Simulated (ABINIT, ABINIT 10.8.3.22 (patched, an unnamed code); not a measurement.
# InP (F-43m): G0W0 with ABINIT, start to end

How does a plane-wave GW calculation on InP (F-43m) run from the first input to the gap?

Program: ABINIT 10.8.3.22 (patched build). Level of theory: PBE and many-body steps on it, plane waves. Results are calculated unless marked as measured.

The database entry behind the starting cell differs from later determinations by our own check (0.1 to 0.3 % short, probably kX units), so it need not match the best structure at ambient conditions.

### 1. The structure

Symmetry: F-43m, No. 216, cubic system. The conventional cell has a = 5.861 Å, b = 5.861 Å, c = 5.861 Å, α = 90.00°, β = 90.00°, γ = 90.00°. In has 4 P at 2.54 Å nearest. Nearest to P lie 4 In at 2.54 Å. Farther neighbours are not listed.

The cell and positions come from the Crystallography Open Database and are kept as given unless a step says otherwise.

### 2. Ground state

This step: ABINIT 10.8.3.22 (patched build); DFT, PBE, plane waves, norm-conserving pseudopotentials.

The ground-state density comes first.

File run.abi:

```
acell 3*1.0 Angstrom
rprim 
  0.000000000000 2.930500000000 2.930500000000
  2.930500000000 -0.000000000000 2.930500000000
  2.930500000000 2.930500000000 0.000000000000
ntypat 2
znucl 49 15
natom 2
typat 1 2
xred 
  0.000000000000 0.000000000000 0.000000000000
  0.250000000000 0.250000000000 0.250000000000
pp_dirpath "pseudos"
pseudos "In.upf, P.upf"
ecut 31
ngkpt 6 6 6
nshiftk 1
shiftk 0 0 0
kptopt 1
chksymbreak 0
nband 14
occopt 1
tolvrs 1e-10
nstep 60
prtwf 0
optforces 0
optstress 0
indata_prefix "in"
outdata_prefix "out"
tmpdata_prefix "tmp"
```

On the command line:

```console
> abinit run.abi > log
```

Numbers of over 12 decimals in the logs are rounded to 6 here.

The program printed:

```text
.Version 10.8.3.22 of ABINIT. v10.8.2 released Aug 2026.

 Symmetries : space group F-4 3 m (#216); Bravais cF (face-center cubic)
================================================================================
 Values of the parameters that define the memory need of the present run
     intxc =       0    ionmov =       0      iscf =       7    lmnmax =       6
     lnmax =       6     mgfft =      40  mpssoang =       3    mqgrid =    3001
     natom =       2  nloc_mem =       1    nspden =       1   nspinor =       1
    nsppol =       1      nsym =      24    n1xccc =    2501    ntypat =       2
    occopt =       1   xclevel =       2
-    mband =          14        mffmem =           1         mkmem =          16
       mpw =        2822          nfft =       64000          nkpt =          16
================================================================================
  Rough estimation (10% accuracy) of disk space for files :
================================================================================

--------------------------------------------------------------------------------
------------- Echo of variables that govern the present computation ------------
--------------------------------------------------------------------------------
 -outvars: echo values of preprocessed input variables --------
            acell      1.8897261259E+00  1.8897261259E+00  1.8897261259E+00 Bohr

      chksymbreak           0
             ecut      3.10000000E+01 Hartree
-          fftalg         112

              ixc     -101130
              kpt      0.00000000E+00  0.00000000E+00  0.00000000E+00
                       1.66666667E-01  0.00000000E+00  0.00000000E+00
                       3.33333333E-01  0.00000000E+00  0.00000000E+00
                       5.00000000E-01  0.00000000E+00  0.00000000E+00
                       1.66666667E-01  1.66666667E-01  0.00000000E+00
                       3.33333333E-01  1.66666667E-01  0.00000000E+00
                       5.00000000E-01  1.66666667E-01  0.00000000E+00
                      -3.33333333E-01  1.66666667E-01  0.00000000E+00
                      -1.66666667E-01  1.66666667E-01  0.00000000E+00
   [... 5 further rows ...]
                      -3.33333333E-01  3.33333333E-01  1.66666667E-01
                      -3.33333333E-01  5.00000000E-01  1.66666667E-01
         kptrlatt        6    0    0      0    6    0      0    0    6
          kptrlen      4.69901511E+01
P           mkmem          16
            natom           2
            nband          14
            ngfft          40      40      40
             nkpt          16
            nstep          60
             nsym          24
           ntypat           2
              occ      2.000000  2.000000  2.000000  2.000000  2.000000  2.000000
                       2.000000  2.000000  2.000000  0.000000  0.000000  0.000000
                       0.000000  0.000000
        optforces           0
        optstress           0
            prtwf           0
            rprim      0.0000000000E+00  2.9305000000E+00  2.9305000000E+00
[...]
spgroup         216

           tolvrs      1.00000000E-10

             xred      0.0000000000E+00  0.0000000000E+00  0.0000000000E+00
[...]
znucl       49.00000   15.00000

================================================================================

 chkinp: Checking input parameters for consistency.

================================================================================
== DATASET  1 ==================================================================
-   mpi_nproc: 1, omp_nthreads: -1 (-1 if OMP is not activated)

--- !DatasetInfo
iteration_state: {dtset: 1, }
dimensions: {natom: 2, nkpt: 16, mband: 14, nsppol: 1, nspinor: 1, nspden: 1, mpw: 2822, }
cutoff_energies: {ecut:  31.0, pawecutdg:  -1.0, }
electrons: {nelect:   1.80000000E+01, charge:   0.00000000E+00, occopt:   1.00000000E+00, tsmear:   1.00000000E-02, }

 Real(R)+Recip(G) space primitive vectors, cartesian coordinates (Bohr,Bohr^-1):
 R(1)=  0.0000000  5.5378424  5.5378424  G(1)= -0.0902879  0.0902879  0.0902879
 R(2)=  5.5378424  0.0000000  5.5378424  G(2)=  0.0902879 -0.0902879  0.0902879
 R(3)=  5.5378424  5.5378424  0.0000000  G(3)=  0.0902879  0.0902879 -0.0902879
 Unit cell volume ucvol=  3.3966576E+02 bohr^3
 Angles (23,13,12)=  6.00000000E+01  6.00000000E+01  6.00000000E+01 degrees

 getcut: wavevector=  0.0000  0.0000  0.0000  ngfft=  40  40  40
         ecut(hartree)=     31.000   => boxcut(ratio)=   2.03779

--- Pseudopotential description ------------------------------------------------
- In Generated using ONCVPSP code by D. R. Hamann
- 49.00000  13.00000  171031                  znucl, zion, pspdat
12 -101130 2 -1 1964                          pspcod,pspxc,lmax,lloc,mmax
     nproj     2     2     2
  pspatm : epsatm=   25.32675051
         --- l  ekb(1:nproj) -->
[...]
pspatm: atomic psp has been read  and splines computed

- P Generated using ONCVPSP code by D. R. Hamann
- 15.00000   5.00000  171031                  znucl, zion, pspdat
12 -101130 2 -1 1298                          pspcod,pspxc,lmax,lloc,mmax
     nproj     2     2     2
  pspatm : epsatm=    8.05910421
         --- l  ekb(1:nproj) -->
[...]
2   -3.154982   -0.827415
 pspatm: atomic psp has been read  and splines computed

   6.00945385E+02                                ecore*ucvol(ha*bohr**3)
--------------------------------------------------------------------------------

_setup2: Arith. and geom. avg. npw (full set) are    2798.199    2798.174

================================================================================

--- !BeginCycle
iteration_state: {dtset: 1, }
solver: {iscf: 7, nstep: 60, nline: 4, wfoptalg: 0, }
tolerances: {tolvrs: 1.00E-10, }

     iter   Etot(hartree)      deltaE(h)  residm     vres2
 ETOT  1  -72.812342904482    -7.281E+01 5.223E-01 1.830E+02
 ETOT  2  -73.384043401442    -5.717E-01 5.300E-02 5.271E+01
 ETOT  3  -73.392753704527    -8.710E-03 4.744E-03 1.639E+00
 ETOT  4  -73.392905714223    -1.520E-04 1.546E-03 2.012E-01
 ETOT  5  -73.392918610893    -1.290E-05 3.180E-04 1.624E-02
 ETOT  6  -73.392921040799    -2.430E-06 2.199E-04 2.341E-03
 ETOT  7  -73.392921388655    -3.479E-07 1.342E-04 1.854E-05
 ETOT  8  -73.392921392602    -3.947E-09 1.690E-04 2.478E-07
 ETOT  9  -73.392921392678    -7.631E-11 1.097E-04 1.132E-07
 ETOT 10  -73.392921392693    -1.502E-11 1.218E-04 2.161E-09
 ETOT 11  -73.392921392693     4.690E-13 7.590E-05 9.080E-11

 At SCF step   11       vres2   =  9.08E-11 < tolvrs=  1.00E-10 =>converged.

--- !ResultsGS
iteration_state: {dtset: 1, }
comment   : Summary of ground state results
lattice_vectors:
- [  0.0000000,   5.5378424,   5.5378424, ]
- [  5.5378424,  -0.0000000,   5.5378424, ]
- [  5.5378424,   5.5378424,   0.0000000, ]
lattice_lengths: [   7.83169,    7.83169,    7.83169, ]
lattice_angles: [ 60.000,  60.000,  60.000, ] # degrees, (23, 13, 12)
lattice_volume:   3.3966576E+02
convergence: {deltae:  4.690E-13, res2:  9.080E-11, residm:  7.590E-05, diffor:  0.000E+00, }
etotal    :  -7.33929214E+01
entropy   :   0.00000000E+00
fermie    :   1.64403255E-01
cartesian_stress_tensor: null
pressure_GPa: null
xred      :
- [  0.0000E+00,   0.0000E+00,   0.0000E+00, In]
- [  2.5000E-01,   2.5000E-01,   2.5000E-01,  P]
cartesian_forces: null
force_length_stats: {min: null, max: null, mean: null, }

 Integrated electronic density in atomic spheres:
 ------------------------------------------------
 Atom  Sphere_radius  Integrated_density
    1        2.00000          9.92062456
    2        2.00000          2.78261815
================================================================================

 ----iterations are completed or convergence reached----

 Mean square residual over all n,k,spin=   34.505E-08; max=  75.905E-06
 reduced coordinates (array xred) for    2 atoms
       0.000000000000      0.000000000000      0.000000000000
       0.250000000000      0.250000000000      0.250000000000
 rms dE/dt=  0.0000E+00; max dE/dt=  0.0000E+00; dE/dt below (all hartree)
    1       0.000000000000      0.000000000000      0.000000000000
    2       0.000000000000      0.000000000000      0.000000000000

 cartesian coordinates (angstrom) at end:
    1      0.000000     0.000000     0.000000
    2      1.465250     1.465250     1.465250
 length scales=  1.889726125908  1.889726125908  1.889726125908 bohr
              =  1.000000000000  1.000000000000  1.000000000000 angstroms
 prteigrs : about to open file out_EIG
 Fermi (or HOMO) energy (hartree) =   0.16440   Average Vxc (hartree)=  -0.34602
 Eigenvalues (hartree) for nkpt=  16  k points:
 kpt#   1, nband= 14, wtk=  0.00463, kpt=  0.0000  0.0000  0.0000 (reduced coord)
  -0.35918   -0.35918   -0.35918   -0.35371   -0.35371   -0.25890    0.16440    0.16440
   0.16440    0.19047    0.31464    0.31464    0.31464    0.47994
 prteigrs : prtvol=0 or 1, do not print more k-points.

--- !EnergyTerms
iteration_state     : {dtset: 1, }
comment             : Components of total free energy in Hartree
kinetic             :  4.44208292972671E+01
hartree             :  1.84137485604729E+01
xc                  : -2.21161425472483E+01
Ewald energy        : -4.48602020677458E+01
psp_core            :  1.76922565987534E+00
local_psp           : -5.72045014625159E+01
non_local_psp       : -1.38158788327979E+01
total_energy        : -7.33929213926926E+01
total_energy_eV     : -1.99712313173748E+03
band_energy         : -3.60621700488347E+00

== END DATASET(S) ==============================================================
================================================================================

 -outvars: echo values of variables after computation  --------
           etotal     -7.3392921393E+01
            nband          14
             nkpt          16
          spgroup         216
 [... the other variables as echoed above ...]

 Calculation completed.
```

The job ended after 21 s (1 MPI rank of Intel Xeon Platinum 8375C at 2.90GHz (Ice Lake), shared host; peak memory 0.08 GiB).

This step gave:

```
total energy               : -1997.1231 eV
gap                        : 0.7094 eV
k of the valence top       : 0, 0, 0
k of the conduction bottom : 0, 0, 0
least direct gap           : 0.7094 eV
```

The gap is direct, at Γ.

(Part 1 of 3 ends here.)

[Paths, hosts, dates, memory and timing lines, banners, echoed tables and standing remarks are left out of the program output.]

[Logs are printed without paths, hosts, clocks, repeated set-up lines and the standing remarks that a program may print on its own settings, such as how far it seeks lower states.]

[Runs of the session that timed out or met a known fault of the program may be left out.]

[Hosts, paths, dates, database ids (printed as entryN), source tags and the programs' standing remarks are cut or masked in the printed files.]

[G0W0 gaps are taken among the corrected bands and points alone; a level outside them can change the order at an edge.]

[Where the unnamed code stands beside ABINIT at settings called matched, ABINIT's density can come from a denser mesh and the files from another edition; pairs whose starting gaps differed by over 0.03 eV were left out, so agreement reads better than it is.]
